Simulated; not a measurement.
# Bands by layer and vacuum level of monolayer Tl2Cl3, part 2 of 2

Aim: the bands that angle-resolved photoemission would see on monolayer Tl2Cl3, and the vacuum level.

DFT, r2SCAN, plane-wave PAW, default files, scalar-relativistic (the session's first sound run).

So far, work function, upper face (eV): step 3 (relaxation) 6.78.

**4. Bands by layer (continued)**

Regions along c: top from 11.6 to 17.4 Å, middle from 9.6 to 11.6 Å.

States with weight above 0.08 nearest the zero at K of the zone, within the window kept, -5.5 to 3.9 eV (levels that the program groups as degenerate share a row):

```tsv
E (eV)	weight, total	weight, top	weight, middle	spin
-3.00	2.00	0.48	1.04	down
-3.00	2.00	0.48	1.04	up
-2.69	1.00	0.49	0.01	down
-2.69	1.00	0.49	0.01	up
-1.85	2.00	0.89	0.22	down
-1.85	2.00	0.89	0.22	up
-1.84	1.00	0.30	0.39	down
-1.84	1.00	0.30	0.39	up
-0.02	2.00	0.73	0.53	down
-0.02	2.00	0.73	0.53	up
```

States with weight above 0.08 nearest the zero at Γ of the zone, within the window kept, -5.5 to 3.9 eV (levels that the program groups as degenerate share a row):

```tsv
E (eV)	weight, total	weight, top	weight, middle	spin
-2.04	2.00	0.99	0.01	down
-2.04	2.00	0.99	0.01	up
-2.01	2.00	0.97	0.06	down
-2.01	2.00	0.97	0.06	up
-1.70	1.00	0.35	0.29	down
-1.70	1.00	0.35	0.29	up
-1.09	1.00	0.48	0.05	down
-1.09	1.00	0.48	0.05	up
-0.59	1.00	0.34	0.31	down
-0.59	1.00	0.34	0.31	up
```

States with weight above 0.08 nearest the zero at M of the zone, within the window kept, -5.5 to 3.9 eV (levels that the program groups as degenerate share a row):

```tsv
E (eV)	weight, total	weight, top	weight, middle	spin
-2.13	1.00	0.49	0.02	down
-2.13	1.00	0.49	0.02	up
-1.92	1.00	0.34	0.32	down
-1.92	1.00	0.34	0.32	up
-1.67	1.00	0.41	0.18	down
-1.67	1.00	0.41	0.18	up
-0.74	1.00	0.42	0.16	down
-0.74	1.00	0.42	0.16	up
0.23	1.00	0.35	0.30	down
0.23	1.00	0.35	0.30	up
```

The largest force component on a free atom is 0.029 eV/Å, so the atoms are at rest for these settings too. The starting moments died away, so the state found is non-magnetic. At the Fermi level the DOS is 2.86 states/eV a cell, and on the broadened curves Cl 3p holds 59 % of the total there.

**5. With spin–orbit coupling**

This step: DFT, r2SCAN, plane-wave PAW, default files, with spin-orbit coupling.

Spin–orbit coupling splits and shifts levels of heavy atoms, so the bands are solved again with spinors.

input.yaml reads:

```yaml
crystal:
  lattice:
    - [4.5843493822, 0.0, 0.0]
    - [-2.2921746911, 3.9701630248, 0.0]
    - [0.0, 0.0, 21.1618309799]
  atoms:
    - { symbol: Cl, position: [0.3333333333, 0.6666666667, 0.6347144892], spin: 0.3, spin_axis: [0, 0, 1] }
    - { symbol: Tl, position: [0.0, 0.0, 0.5797995629] }
    - { symbol: Cl, position: [0.6666666667, 0.3333333333, 0.5], spin: 0.3, spin_axis: [0, 0, 1] }
    - { symbol: Tl, position: [0.3333333333, 0.6666666667, 0.4202004371] }
    - { symbol: Cl, position: [0.0, 0.0, 0.3652855108], spin: 0.3, spin_axis: [0, 0, 1] }
magnetization:
  noncollinear: true
  spin_orbit: true
kpoints:
  mp_grid: { grid: [12, 12, 1] }
  band_path:
    path:
      - [0.3333333333333, 0.3333333333333, 0.0]
      - [0.0, 0.0, 0.0]
      - [0.5, 0.0, 0.0]
      - [0.3333333333333, 0.3333333333333, 0.0]
    npoints: 20
scf:
  occupations: { method: fermi_dirac, width: 0.05 }
  n_extra_bands: 20
hamiltonian:
  xc: r2scan
  pseudopotentials: { kind: paw_fr }
output:
  forces: true
  write_potential: true
  volumetric_format: []
  fatbands: true
```

On the command line:

```console
dft run input.yaml --threads 4 --pin off --max-ram 12288MiB --backend cpu --events-out ev --progress --plain --runs-dir out
```

Run time: 5.5 min. Hardware: 4 threads of Arm Neoverse V2, shared host; peak memory 3.7 GiB.

This step gave:

| Property | Result |
| --- | --- |
| free energy | -26105.0892 eV |
| energy at zero smearing | -26105.0778 eV |
| smearing term TS | 0.02292 eV |
| Fermi energy | -2.715 eV |
| symmetry operations | 6 |
| work function, upper face | 6.767 eV |
| work function, lower face | 6.767 eV |

Electronic bands along the path, in eV, zero at the Fermi level; # counts the bands kept:

```tsv
point	#11	#12	#13	#14	#15	#16	#17	#18
K	-1.87	-1.87	-1.84	-1.84	-0.04	-0.04	-0.01	-0.01
halfway	-1.87	-1.87	-1.72	-1.72	-0.42	-0.42	-0.25	-0.25
Γ	-1.99	-1.99	-1.71	-1.71	-1.10	-1.10	-0.59	-0.59
halfway	-1.96	-1.96	-1.73	-1.73	-0.50	-0.50	-0.37	-0.37
M	-1.93	-1.93	-1.68	-1.68	-0.76	-0.76	0.23	0.23
halfway	-1.93	-1.93	-1.71	-1.71	-0.47	-0.47	0.21	0.21
K	-1.87	-1.87	-1.84	-1.84	-0.04	-0.04	-0.01	-0.01
```

Side by side:

```tsv
quantity	this run	base run	difference
work function, upper face (eV)	6.7672	6.7825	-0.0153
work function, lower face (eV)	6.7672	6.7825	-0.0153
```

No moment survives the cycle: this start ends non-magnetic.

**6. Other settings**

This step: DFT, r2SCAN, plane-wave PAW, default files, scalar-relativistic; changed: basis.ecutrho_ratio = 12, scf.occupations.method = "tetrahedron_uncorrected".

Some settings are changed to see whether the read-outs move.

input.yaml reads:

```yaml
crystal:
  lattice:
    - [4.5843493822, 0.0, 0.0]
    - [-2.2921746911, 3.9701630248, 0.0]
    - [0.0, 0.0, 21.1618309799]
  atoms:
    - { symbol: Cl, position: [0.3333333333, 0.6666666667, 0.6347144892], spin: 0.3 }
    - { symbol: Tl, position: [0.0, 0.0, 0.5797995629] }
    - { symbol: Cl, position: [0.6666666667, 0.3333333333, 0.5], spin: 0.3 }
    - { symbol: Tl, position: [0.3333333333, 0.6666666667, 0.4202004371] }
    - { symbol: Cl, position: [0.0, 0.0, 0.3652855108], spin: 0.3 }
magnetization:
  spin_polarized: true
kpoints:
  mp_grid: { grid: [12, 12, 1] }
scf:
  occupations: { method: tetrahedron_uncorrected }
  n_extra_bands: 10
hamiltonian:
  xc: r2scan
  pseudopotentials: { kind: paw }
output:
  forces: true
  write_potential: true
  volumetric_format: []
  dos:
    projected: true
    de: 0.05
    e_range: [-30, 12]
    method: { smearing: { sigma: 0.15, scheme: gaussian } }
basis:
  ecutrho_ratio: 12
```

Elapsed: 65 s, on 4 threads; peak memory 6 GiB; 4.3 min of CPU time.

Numbers from this step:

| Item | Value |
| --- | --- |
| free energy | -26172.2417 eV |
| Fermi energy | -2.707 eV |
| symmetry operations | 12 |
| DOS at the Fermi level | 2.990 states/eV/cell |

Maxima picked by a test of local sharpness, so broad peaks and shoulders can be missing; peaks within 0.45 eV of a curve's cut are left out. Valence peaks, by row:

```tsv
photon energy (eV)	binding energy (eV)	height (% of the maximum within 13 eV)	main shell	its share (%)
21.2	4.9	16.94	Cl 3p	89.35
21.2	2.95	49.95	Cl 3p	96.71
21.2	2	100	Cl 3p	99.2
21.2	0.5	29.38	Cl 3p	94.79
40.8	10.3	100	Tl 5d	99.96
1487	14.6	7.901	Cl 3s	90.39
1487	10.3	100	Tl 5d	99.73
1487	2.05	5.36	Cl 3p	87.58
9252	14.6	7.975	Cl 3s	87.44
9252	10.3	100	Tl 5d	99.77
9252	4.9	4.561	Tl 6s	87.23
```

Spectra as before, but with a recipe of its own (widths, and in some runs the light), which changes peak heights and what is resolved: Gaussian 0.2 eV, Lorentzian 0.1 eV plus 0.03 times the binding energy, linear light, analyser at 54.7°, emission 45° from the normal, Fermi edge at 20 K; some photon energies differ too.

The two runs compared:

```tsv
quantity	this run	base run	difference
work function, upper face (eV)	6.7667	6.7825	-0.0158
work function, lower face (eV)	6.7667	6.7825	-0.0158
DOS at the Fermi level (states/eV/cell)	2.9905	2.8566	0.134
```

The work function move by 0.02 eV at most against the base run, so this change doesn't matter for them.

**7. What came out**

| Item | Value |
| --- | --- |
| work function | 6.78 eV |

In words: The Fermi level of monolayer Tl2Cl3 lies 6.78 eV below the vacuum. At 21.2 eV the valence spectrum has its highest listed peaks within 8.75 eV at 0.5 eV (Cl 3p) and 2.0 eV (Cl 3p). At 1486.7 eV the valence spectrum has its highest listed peak within 13 eV at 10.2 eV (Tl 5d). The shell named is the one with most of the intensity, cross sections included, not always the one with most states there. With spin-orbit coupling on, the work function stays within 0.02 eV. The structure comes from a computed Materials Project entry, not from a measurement. The in-plane lattice is the parent's, not this functional's own. Semilocal functionals put filled localised shells such as Tl 5d too near the top of the filled states. Small or evenly spaced maxima in the DOS and spectra can be ripples of the k-mesh.

[Logs are printed without paths, hosts, clocks, repeated set-up lines and the standing remarks that a program may print on its own settings, such as how far it seeks lower states.]

[Hosts, paths, dates, database ids (printed as entryN), source tags and the programs' standing remarks are cut or masked in the printed files.]

[Maps of the electrostatic potential energy from the program leave out the sawtooth potential of an applied field or a dipole correction, so their vacuum need not be flat; work functions include it.]
